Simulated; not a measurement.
# ZrO2 (P2_1/c): spin-orbit coupling beyond the local functionals

How far does spin-orbit coupling move the gap of ZrO2 (P2_1/c)?

Method: density functionals with and without spin-orbit coupling, plane waves, PAW.

**Experimental background.**

- Gap 4.61 eV: direct optical gap from Tauc plot, main transition; UV-vis diffuse reflectance, Tauc plot; powder (white zirconia pyrolysed in air at 900 C, about 1% tetragonal, some free carbon) (“Dominating role of crystal structure over defect chemistry in black and white zirconia on visible light photocatalytic activity”, 2018, pmc:5882956).

- Gap 4.85 eV: direct optical gap from Tauc plot, main transition; UV-vis diffuse reflectance, Tauc plot; powder (white zirconia pyrolysed in air at 1400 C, pure monoclinic) (“Dominating role of crystal structure over defect chemistry in black and white zirconia on visible light photocatalytic activity”, 2018, pmc:5882956).

This is a report of a sequence of runs, with most program output left out.

### Step 1. Set-up

The structure is monoclinic, space group P2_1/c (No. 14). The conventional cell has a = 5.149 Å, b = 5.202 Å, c = 5.323 Å, α = 90.00°, β = 99.16°, γ = 90.00°. Nearest to Zr lie 7 O at 2.05 to 2.27 Å. Nearest to O lie 4 Zr at 2.15 to 2.27 Å. Nearest to O lie 3 Zr at 2.05 to 2.16 Å. Farther neighbours and most contacts between anions are not listed.

The cell and positions come from the Crystallography Open Database and are kept as given unless a step says otherwise. The default PAW set here is soft_2. Its files were made with PBE.

### Step 2. HSE06, 2×2×2 mesh

This step: DFT, HSE06, plane waves, PAW.

Input file input.yaml:

```yaml
crystal:
  lattice:
    - [5.1487, 0.0, 0.0]
    - [0.0, 5.2023, 0.0]
    - [-0.8477618041, 0.0, 5.2551587544]
  atoms:
    - { symbol: Zr, position: [0.2762, 0.0397, 0.209] }
    - { symbol: Zr, position: [0.7238, 0.5397, 0.291] }
    - { symbol: Zr, position: [0.7238, 0.9603, 0.791] }
    - { symbol: Zr, position: [0.2762, 0.4603, 0.709] }
    - { symbol: O, position: [0.449, 0.7559, 0.4792] }
    - { symbol: O, position: [0.551, 0.2559, 0.0208] }
    - { symbol: O, position: [0.551, 0.2441, 0.5208] }
    - { symbol: O, position: [0.449, 0.7441, 0.9792] }
    - { symbol: O, position: [0.0694, 0.3315, 0.3463] }
    - { symbol: O, position: [0.9306, 0.8315, 0.1537] }
    - { symbol: O, position: [0.9306, 0.6685, 0.6537] }
    - { symbol: O, position: [0.0694, 0.1685, 0.8463] }
kpoints:
  mp_grid: { grid: [2, 2, 2] }
  band_path:
    path:
      - [0.0, 0.0, 0.0]
      - [0.0, 0.5, 0.0]
      - [0.0, 0.5, 0.5]
      - [0.0, 0.0, 0.5]
      - [-0.5, 0.0, 0.5]
      - [-0.5, 0.5, 0.5]
      - [-0.5, 0.5, 0.0]
      - [-0.5, 0.0, 0.0]
    npoints: 1
hamiltonian:
  xc: hse06
scf:
  occupations: { method: fixed }
  n_extra_bands: 8
output:
  eigenvalues: true
  write_density: true
  write_potential: true
  elf: true
  volumetric_format: npy
```

Command:

```bash
> dft run input.yaml --threads 3 --pin off --max-ram 92160MiB --backend cuda --events-out ev --progress --plain --runs-dir out --devices 1 --max-vram 13GiB
```

Run time: 21 s. Hardware: 1 × NVIDIA H100 80GB HBM3 (shared by 6 runs) with 3 threads of AMD EPYC 7R13 (Zen 3), shared host; peak memory 1.2 GiB; 22 s of CPU time.

Numbers from this step:

- gap: 5.219 eV
- valence top at: Γ
- conduction bottom at: Y_2
- least direct gap: 5.295 eV
- exact-exchange fraction: 0.25

The gap is indirect, with the least direct gap 0.08 eV higher.

### Step 3. HSE06+SOC, 2×2×2 mesh

The many-body steps leave out spin-orbit coupling, so its effect is taken from a two-component run, with twice the bands.

This step: DFT, HSE06 with spin-orbit coupling, plane waves, PAW.

Edit input.yaml of step 2 so:

```diff
@@ -35,8 +35,7 @@
   occupations: { method: fixed }
-  n_extra_bands: 8
+  n_extra_bands: 16
+magnetization:
+  noncollinear: true
+  spin_orbit: true
 output:
   eigenvalues: true
-  write_density: true
-  write_potential: true
-  elf: true
-  volumetric_format: npy
```

Elapsed: 82 s, on 1 × NVIDIA H100 80GB HBM3 (shared by 6 runs) with 3 threads; peak memory 1.7 GiB.

This step gave:

- gap: 5.220 eV
- valence top at: Γ
- conduction bottom at: Y_2
- least direct gap: 5.295 eV
- exact-exchange fraction: 0.25

The gap is that of HSE06.

### Step 4. Together

Times are wall times on 1 × NVIDIA H100 80GB HBM3 (shared by 6 runs) with 3 threads of AMD EPYC 7R13 (Zen 3), shared host, good to a factor of about two.

| level | gap (eV) | with coupling (eV) | change (eV) | time | with coupling |
| --- | --- | --- | --- | --- | --- |
| HSE06 | 5.22 | 5.22 | +0.001 | 21 s | 82 s |

### Step 5. Outcome

```json
{"HSE06": "5.22 eV", "HSE06+SOC": "5.22 eV"}
```

What this shows: Spin-orbit coupling changes the gap by +0.001 eV and the least direct gap by +0.001 eV. Against experiment, by HSE06+SOC: the direct gap of 5.30 eV lies +0.69 eV from the measured 4.61 eV (direct, 2018); the direct gap of 5.30 eV lies +0.45 eV from the measured 4.85 eV (direct, 2018). An exciton line or allowed optical edge lies below the quasiparticle gap by the binding energy; a forbidden edge can push the onset above it. The lattice is static and excitons are left out.

[Paths, hosts, dates, memory and timing lines, banners, echoed tables and standing remarks are left out of the program output.]

[Logs are printed without paths, hosts, clocks, repeated set-up lines and the standing remarks that a program may print on its own settings, such as how far it seeks lower states.]

[Runs of the session that timed out or met a known fault of the program may be left out.]

[Cells called generated may have been cut or substituted from an entry of the Crystallography Open Database or the Materials Project.]

[Hosts, paths, dates, database ids (printed as entryN), source tags and the programs' standing remarks are cut or masked in the printed files.]
